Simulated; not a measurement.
**ESR parameters of Sr2TaCrO6**

Wanted: g, the zero-field splitting and the hyperfine couplings of Sr2TaCrO6.

Program: an electronic-structure code. Level of theory: DFT, PBE+U, plane-wave PAW, PAW set soft_2, collinear spin, scalar-relativistic. Results are calculated unless marked as measured.

### 1. Starting point

Symmetry: Fm-3m, No. 225, cubic system. The conventional cell has a = 7.993 Å, b = 7.993 Å, c = 7.993 Å, α = 90.00°, β = 90.00°, γ = 90.00°. Ta has 6 O at 1.99 Å nearest. Sr has 12 O at 2.83 Å nearest. Nearest to Cr lie 6 O at 2.01 Å. O has 1 Ta at 1.99 Å and 1 Cr at 2.01 Å and 4 Sr at 2.83 Å nearest. Farther neighbours and most contacts between anions are not listed.

The structure is a relaxed one from the Materials Project, so its cell can be off by a few per cent.

The primitive cell that is run holds one Cr ion, whose images are parallel to it.

### 2. Ground state and spin-orbit pass

One collinear run gives the spin density, also at the nuclei; a second pass then couples the two spin channels by spin-orbit coupling for several directions of the moment, which gives orbital moments and direction energies. U = 3.5 eV on Cr is meant to offset the tendency of semilocal functionals to spread the spin.

Contents of input.yaml:

```yaml
crystal:
  lattice:
    - [0.0, 3.9967462097, 3.9967462097]
    - [3.9967462097, 0.0, 3.9967462097]
    - [3.9967462097, 3.9967462097, 0.0]
  atoms:
    - { symbol: Ta, position: [0.5, 0.5, 0.5] }
    - { symbol: Sr, position: [0.75, 0.75, 0.75] }
    - { symbol: Sr, position: [0.25, 0.25, 0.25] }
    - { symbol: Cr, position: [0.0, 0.0, 0.0], spin: 3.0 }
    - { symbol: O, position: [0.250937, 0.749063, 0.749063] }
    - { symbol: O, position: [0.250937, 0.749063, 0.250937] }
    - { symbol: O, position: [0.749063, 0.250937, 0.250937] }
    - { symbol: O, position: [0.749063, 0.749063, 0.250937] }
    - { symbol: O, position: [0.250937, 0.250937, 0.749063] }
    - { symbol: O, position: [0.749063, 0.250937, 0.749063] }
magnetization:
  spin_polarized: true
kpoints:
  mp_grid: { grid: [4, 4, 4] }
scf:
  lower_state_search: "off"
  occupations: { method: fermi_dirac, width: 0.01 }
hamiltonian:
  xc: pbe
  hubbard: [{ species: Cr, l: d, u_eff: 3.5 }]
output:
  efg:
    contact_densities: true
    quadrupole_moments_barn: { Ta: 3.17, Sr: 0.305, Cr: -0.15, O: -0.02558 }
  forces: true
  eigenstates:
    nscf_kmesh: { grid: [4, 4, 4] }
    top_band: c65
    magnetocrystalline_anisotropy:
      directions:
# [... lines on directions and stored grids left out ...]
```

Run with:

```
dft run input.yaml --threads 2 --pin off --max-ram 5120MiB --backend cpu --events-out ev --progress --plain --runs-dir out
```

Numbers of over 12 decimals in the logs are rounded to 6 here.

Log:

```text
[...]
Sr, Ta: output.efg is read without spin–orbit coupling, which moves field gradients at and beside such atoms by some per cent and up to a factor of two; PAW files take it under magnetization.noncollinear and magnetization.spin_orbit
Engine: dft, aarch64-unknown-linux-gnu
Pseudopotentials: kind: paw
Pseudopotential: Ta, paw, valence charge 13, recommended cutoff 420 eV (normal), Ta.paw
Pseudopotential: Sr, paw, valence charge 10, recommended cutoff 420 eV (normal), Sr.paw
Pseudopotential: Cr, paw, valence charge 14, recommended cutoff 420 eV (normal), Cr.paw
Pseudopotential: O, paw, valence charge 6, recommended cutoff 420 eV (normal), O.paw
Functional definition: PBE
  parameter kappa = 0.804
  parameter beta = 0.066725
  exchange = pbe_x(kappa = kappa, mu = beta*pi^2/3)
  correlation = pbe_c(beta = beta)
Crystal: 10 atoms, lattice volume = 127.688 Å³
Basis set: ecut = 420 eV, 2445 PW (Γ), exchange–correlation on 80×80×80 points (8 copies of the dense FFT grid, shifted against one another)
Bands: 53, of which v1, the nominal top of the filled ones, is band 42 counted from 1 (41 counted from 0)
Symmetry: 48 space group operations
Space group: Fm-3m (ITA 225), of the structure as read, at distance tolerance 5.0e-5 Å
Magnetic group: BNS 225.116 (UNI 1618), of the structure as read, at distance tolerance 5.0e-5 Å
k-points: 8 of 64
Non-local potential: Ta, projectors of the file, l = 0: 3, l = 1: 2, l = 2: 2, l = 3: 1
Non-local potential: Sr, projectors of the file, l = 0: 3, l = 1: 2, l = 2: 2
Non-local potential: Cr, projectors of the file, l = 0: 3, l = 1: 2, l = 2: 3, l = 3: 1
Non-local potential: O, projectors of the file, l = 0: 2, l = 1: 2, l = 2: 1
PAW form: soft (Blöchl's): semilocal exchange-correlation on the pseudo side does not see the compensation charge
PAW one-centre angular grid: Ta, 590 points (default); XC on 64 Gauss nodes
PAW one-centre angular grid: Sr, 110 points (default); XC on 64 Gauss nodes
PAW one-centre angular grid: Cr, 590 points (default); XC on 64 Gauss nodes
PAW one-centre angular grid: O, 110 points (default); XC on 64 Gauss nodes
Initial density: superposition of atomic densities (chi_scale 0.1, normalization cell, long waves kept (reshape's long-wave potential 0.00 eV rms))
Starting moments: Σ|m| = 3 μB on 1 of 10 sites
Initial wavefunctions: pseudopotential atomic-orbital guess
Functional: x = pbe(κ = 0.804, μ = 0.219515), c = pbe(β = 0.066725)
SCF iter   1: F=—  HF=-23813.794328 eV  |F-HF|=—  |Δ(HF+E_count)|=         —  Δρ=3.63e-2 (↑3.23e-2 ↓3.63e-2)  dr2=4.69e0  dr2_m=3.56e-1  M=3.000 μB ∫|m|=3.388 μB  β_m=0.30  ethr=3.10e-3  ⟨swp⟩=9.2  Hψ=3955  notcnv=0
preconditioner: auto → Resta (q_TF=auto, 2.539 Å⁻¹)  ε∞=4.8  [insulator: Δε(μ)=1.152 eV  Ē_g=13.385 eV  σ=0.010 eV  W_gap=1.00  n_scr=26 (ndim 8)  ℏωp=26.1 eV  f_vac=0.000  D(μ)=0.00/eV (n_scr^D=0)  ε∞_Penn≈4.8]
spin=Collinear: Resta preconditioning applied to the charge; magnetization (m = ρ↑ − ρ↓) channel mixes plain (no charge-response kernel on spin).
SCF iter   2: F=—  HF=-23813.896242 eV  |F-HF|=—  |Δ(HF+E_count)|=   1.02e-1  Δρ=2.53e-2 (↑2.53e-2 ↓2.47e-2)  dr2=1.98e0  dr2_m=2.73e-1  M=3.000 μB ∫|m|=3.402 μB  β_m=0.30  ethr=3.10e-3  ⟨swp⟩=2.4  Hψ=1111  notcnv=0  defer=85
SCF iter   3: F=—  HF=-23813.862581 eV  |F-HF|=—  |Δ(HF+E_count)|=   3.37e-2  Δρ=1.74e-2 (↑1.74e-2 ↓1.20e-2)  dr2=2.84e-1  dr2_m=1.83e-1  M=3.000 μB ∫|m|=3.414 μB  β_m=0.30  ethr=2.38e-3  ⟨swp⟩=2.9  Hψ=1523  notcnv=0  defer=93
Mixer restart at iter 3: flushing history
spin-set hold released at iteration 3 (the charge has settled, or the pull on large starting moments outlasts its swing): the magnetisation degrees of freedom join the quasi-Newton model from the next iteration; the mixer history was flushed
SCF iter   4: F=—  HF=-23814.017207 eV  |F-HF|=—  |Δ(HF+E_count)|=   1.55e-1  Δρ=1.07e-2 (↑1.07e-2 ↓9.23e-3)  dr2=1.75e-1  dr2_m=7.65e-2  M=3.000 μB ∫|m|=3.368 μB  β_m=0.63  ethr=3.42e-4  ⟨swp⟩=2.8  Hψ=965  notcnv=0  defer=87
SCF iter   5: F=—  HF=-23814.232027 eV  |F-HF|=—  |Δ(HF+E_count)|=   2.15e-1  Δρ=5.63e-3 (↑5.63e-3 ↓3.90e-3)  dr2=7.76e-2  dr2_m=3.76e-3  M=3.000 μB ∫|m|=3.296 μB  β_m=0.56  ethr=2.11e-4  ⟨swp⟩=3.8  Hψ=1725  notcnv=0  defer=83
SCF iter   6: F=—  HF=-23814.224485 eV  |F-HF|=—  |Δ(HF+E_count)|=   7.54e-3  Δρ=1.62e-3 (↑1.62e-3 ↓1.26e-3)  dr2=3.61e-3  dr2_m=1.49e-3  M=3.000 μB ∫|m|=3.259 μB  β_m=0.78  ethr=9.35e-5  ⟨swp⟩=3.2  Hψ=1716  notcnv=0  defer=79
SCF iter   7: F=—  HF=-23814.227635 eV  |F-HF|=—  |Δ(HF+E_count)|=   3.15e-3  Δρ=8.24e-4 (↑5.28e-4 ↓8.24e-4)  dr2=1.48e-3  dr2_m=1.70e-4  M=3.000 μB ∫|m|=3.240 μB  β_m=0.70  ethr=4.35e-6  ⟨swp⟩=2.9  Hψ=1409  notcnv=0  defer=79
SCF iter   8: F=—  HF=-23814.227583 eV  |F-HF|=—  |Δ(HF+E_count)|=   5.23e-5  Δρ=1.45e-4 (↑1.45e-4 ↓1.28e-4)  dr2=2.85e-5  dr2_m=1.52e-5  M=3.000 μB ∫|m|=3.234 μB  β_m=0.80  ethr=1.79e-6  ⟨swp⟩=2.4  Hψ=1287  notcnv=0  defer=79
SCF iter   9: F=—  HF=-23814.227617 eV  |F-HF|=—  |Δ(HF+E_count)|=   3.40e-5  Δρ=7.78e-5 (↑7.78e-5 ↓3.00e-5)  dr2=8.73e-6  dr2_m=1.51e-6  M=3.000 μB ∫|m|=3.231 μB  β_m=0.90  ethr=3.43e-8  ⟨swp⟩=2.1  Hψ=1480  notcnv=0  defer=79
SCF iter  10: F=—  HF=-23814.227620 eV  |F-HF|=—  |Δ(HF+E_count)|=   2.76e-6  Δρ=1.85e-5 (↑1.85e-5 ↓6.22e-6)  dr2=7.52e-7  dr2_m=7.85e-8  M=3.000 μB ∫|m|=3.230 μB  β_m=0.95  ethr=1.05e-8  ⟨swp⟩=2.0  Hψ=1335  notcnv=0  defer=79
SCF iter  11: F=-23814.227620 eV  HF=-23814.227620 eV  |F-HF|=2.52e-8  |Δ(HF+E_count)|=   5.46e-8  Δρ=3.74e-6 (↑2.27e-6 ↓3.74e-6)  dr2=5.38e-8  dr2_m=1.46e-9  M=3.000 μB ∫|m|=3.230 μB  ethr=1.20e-10  ⟨swp⟩=16.9  Hψ=7147  notcnv=0
SCF 1 converged in 11 iterations: F = -23814.227620 eV  dr2 = 5.38e-8
  greatest PAW one-centre occupation: 1.000 electrons in one spin orbital (limit 2), on the Cr atom at site 3 (counted from 0), in its partial waves of l = 0
NSCF: frozen V_eff on 8 k-points
Magnetocrystalline anisotropy: 0 of 8 k-points coupled
Magnetocrystalline anisotropy: 8 of 8 k-points coupled
WARN: output.eigenstates.magnetocrystalline_anisotropy: its error can be most of it. The directions' energies differ by 1.40e-8 eV, and taking the induced magnetisation to first order in the spin–orbit coupling leaves an estimated error of 1.72e-7 eV. Compare self-consistent runs with magnetization.spin_orbit
SCF converged after 11 iterations
Magnetization: 3.0000 μB (43.0000 up, 40.0000 down)
Absolute magnetization: 3.2419 μB (∫|ρ↑−ρ↓|, with the PAW one-centre terms)
Spin contamination: 0.0240 ħ² per cell (⟨S²⟩ above its minimum at these occupations)
Per-site moments (μB) at R_I (Å): [(0.00882522, 0.821239), (0.00247001, 1.165781), (0.00247001, 1.165781), (2.431258, 0.827418), (-0.00208231, 0.821239), (-0.00208231, 0.821239), (-0.00208231, 0.821239), (-0.00208231, 0.821239), (-0.00208231, 0.821239), (-0.00208231, 0.821239)]
Free energy (F): -23814.227620 eV
Harris-Foulkes:  -23814.227620 eV  (|F-HF|=2.52e-8)
Internal energy: -23814.227620 eV  (E = F + TS)
E sigma→0 (E₀):  -23814.227620 eV
Fermi energy:    11.600089 eV
[...]
--- Forces (eV/Å), atoms counted from 1 ---
  atom   1  Ta     0.00000000    -0.00000000    -0.00000000
  atom   2  Sr    -0.00000000     0.00000000     0.00000000
  atom   3  Sr    -0.00000000     0.00000000    -0.00000000
  atom   4  Cr     0.00000000    -0.00000000     0.00000000
  atom   5  O      0.05070135    -0.00000000    -0.00000000
  atom   6  O     -0.00000000    -0.05070135    -0.00000000
  atom   7  O     -0.05070135     0.00000000     0.00000000
  atom   8  O     -0.00000000     0.00000000     0.05070135
  atom   9  O      0.00000000     0.00000000    -0.05070135
  atom  10  O      0.00000000     0.05070135    -0.00000000
  max |Σ_I F_I| component: 1.56e-17 eV/Å
--- PAW observables at the nuclei: V_zz in 10²¹ V/m², potentials from the cell's mean, atoms counted from 1 ---
  atom   1  Ta V_zz =    +0.000000   η = 0.0000   by run symmetry: forbidden   C_q = +0.0000 MHz
            electrostatic potential = -14488.341920 V   contact ρ = 8154532.982613 e/Å³   contact ρ_s (e/Å³): all electrons -2.072607, valence -2.038371
[...]
atom   4  Cr V_zz =    +0.000000   η = 0.0000   by run symmetry: forbidden   C_q = -0.0000 MHz
            electrostatic potential = -2859.975198 V   contact ρ = 76322.453090 e/Å³   contact ρ_s (e/Å³): all electrons -2.587604, valence +2.856022
[...]
atom   7  O  V_zz =    +3.458184   η = 0.0000   by run symmetry: allowed   C_q = -2.1390 MHz
            electrostatic potential = -627.281943 V   contact ρ = 2156.612704 e/Å³   contact ρ_s (e/Å³): all electrons -0.121644, valence -0.122448
  atom   8  O  V_zz =    +3.458184   η = 0.0000   by run symmetry: allowed   C_q = -2.1390 MHz
            electrostatic potential = -627.281943 V   contact ρ = 2156.612704 e/Å³   contact ρ_s (e/Å³): all electrons -0.121644, valence -0.122448
  atom   9  O  V_zz =    +3.458184   η = 0.0000   by run symmetry: allowed   C_q = -2.1390 MHz
            electrostatic potential = -627.281943 V   contact ρ = 2156.612704 e/Å³   contact ρ_s (e/Å³): all electrons -0.121644, valence -0.122448
  atom  10  O  V_zz =    +3.458184   η = 0.0000   by run symmetry: allowed   C_q = -2.1390 MHz
            electrostatic potential = -627.281943 V   contact ρ = 2156.612704 e/Å³   contact ρ_s (e/Å³): all electrons -0.121644, valence -0.122448
--- Band table (eV; the first three rows and the last of 16) ---
[...]
Occupation matrices written to <dir>
```

Wall time 2.3 min (2 threads of Arm Neoverse N1, shared host); peak memory 0.62 GiB.

The cell carries 3.00 μB, S = 3/2 on each ion. Cr (atom 4) has 6 O at 2.01 Å round it and 2.43 μB in its sphere.

From the anisotropy table, summed over the spheres:

| direction | energy (meV) | orbital moment (μB) | on atom 4 (μB) |
| --- | --- | --- | --- |
| [1 0 0] | 0.0000 | -0.0455 | -0.0480 |
| [0 1 0] | 0.0000 | -0.0455 | -0.0480 |
| [0 0 1] | 0.0000 | -0.0455 | -0.0480 |
| [1 1 0] | 0.0000 | -0.0455 | -0.0480 |
| [1 0 1] | 0.0000 | -0.0455 | -0.0480 |
| [0 1 1] | 0.0000 | -0.0455 | -0.0480 |
| [1 1 1] | 0.0000 | -0.0455 | -0.0480 |

With g(n) = 2.0023 + L(n)/S, L and S summed over the cell's ions (S = 3/2), fitted to a symmetric tensor and averaged over the point group, the principal values are:

g = 1.9720, isotropic.

The direction energies per ion, fitted to a tensor and divided by S(S − 1/2), give D = 0.

Contact couplings, A_iso = (4μ₀/3h) μB g_N μN ρ_s(0)/2S, with the ion's S:

| atom | nucleus | atoms with this value | A_iso (MHz) |
| --- | --- | --- | --- |
| 1 | ¹⁸¹Ta | 1 | -55.4 |
| 4 | ⁵³Cr | 1 | 32.3 |
| 5 | ¹⁷O | 6 | 3.6 |
| 2 | ⁸⁷Sr | 2 | -0.3 |

The ion's own value rests on core polarisation and comes out too small in this program at this level.

### 3. Levels and settings side by side

No level is known beforehand to be right for these quantities, so U and numerical settings are varied.

Times are on 2 threads of Arm Neoverse N1, shared host.

| run | mesh | time | moment (μB) | g₁ | g₂ | g₃ | D (MHz) | A_iso ⁵³Cr (MHz) | A_iso ¹⁸¹Ta (MHz) |
| --- | --- | --- | --- | --- | --- | --- | --- | --- | --- |
| PBE+U Cr 3.5 eV | 4×4×4 | 2.3 min | 3.00 | 1.9720 | 1.9720 | 1.9720 | 0 | 32.3 | -55.4 |
| PBE | 4×4×4 | 2.3 min | 3.00 | 1.9705 | 1.9705 | 1.9705 | 0 | 31.5 | -52.5 |
| PBE+U Cr 2 eV | 4×4×4 | 2.4 min | 3.00 | 1.9717 | 1.9717 | 1.9717 | 0 | 32.1 | -53.6 |
| PBE+U Cr 5 eV | 4×4×4 | 2.3 min | 3.00 | 1.9721 | 1.9721 | 1.9721 | 0 | 32.5 | -57.8 |
| PBE+U Cr 3.5 eV, smearing 0.05 eV | 4×4×4 | 2.3 min | 3.00 | 1.9720 | 1.9720 | 1.9720 | 0 | 32.3 | -55.4 |

### 4. Outcome

| Property | Result |
| --- | --- |
| spin | S = 3/2 on Cr (as for Cr³⁺ d³), 6 O at 2.01 Å |
| g | 1.9720 (isotropic) |
| D | 0 |
| A_iso on Ta, atom 1 | -55.4 MHz (¹⁸¹Ta) |
| A_iso on Cr, atom 4 | 32.3 MHz (⁵³Cr) |
| A_iso on O, atom 5 | 3.6 MHz (¹⁷O), unsettled: 2.1 to 4.3 over the runs |
| A_iso on Sr, atom 2 | -0.3 MHz (⁸⁷Sr), unsettled: -0.4 to -0.1 over the runs |

What this shows: As a paramagnet of local spins, Sr2TaCrO6 has S = 3/2 on each ion and g = 1.9720 (isotropic), with D = 0 by symmetry (PBE+U Cr 3.5 eV); the run puts the contact coupling on Cr at 32 MHz. The shift is negative: in a shell less than half full the orbital moment opposes the spin. The mean g shift is -0.032 at U = 0 eV, -0.031 at U = 2 eV, -0.030 at U = 3.5 eV and -0.030 at U = 5 eV. The run with smearing 0.05 eV moves g by less than 0.0001. Over the levels the principal g values move by up to 0.0016. Orbital moments are counted in the atomic spheres alone. The contact coupling of a d ion comes from core polarisation, which the runs underestimate, at times by more than half, by the functional and perhaps by the program's treatment of the core; the orbital part of the hyperfine coupling isn't included. Contact couplings are scalar-relativistic, without spin-orbit terms, which matters on the heavy nuclei. The parallel pattern is a device, not a claim about the crystal's order. In it the couplings also hold the fields sent by neighbouring ions, which cancel in part in other patterns, so they aren't those of a dilute ion.

[Logs are printed without paths, hosts, clocks, repeated set-up lines and the standing remarks that a program may print on its own settings, such as how far it seeks lower states.]

[Hosts, paths, dates, database ids (printed as entryN), source tags and the programs' standing remarks are cut or masked in the printed files.]

[A later check with an all-electron program, on Mn²⁺ in one crystal, gave about the same coupling, so for Mn the shortfall against experiment is probably not the program's treatment of the core; other ions were not checked so.]
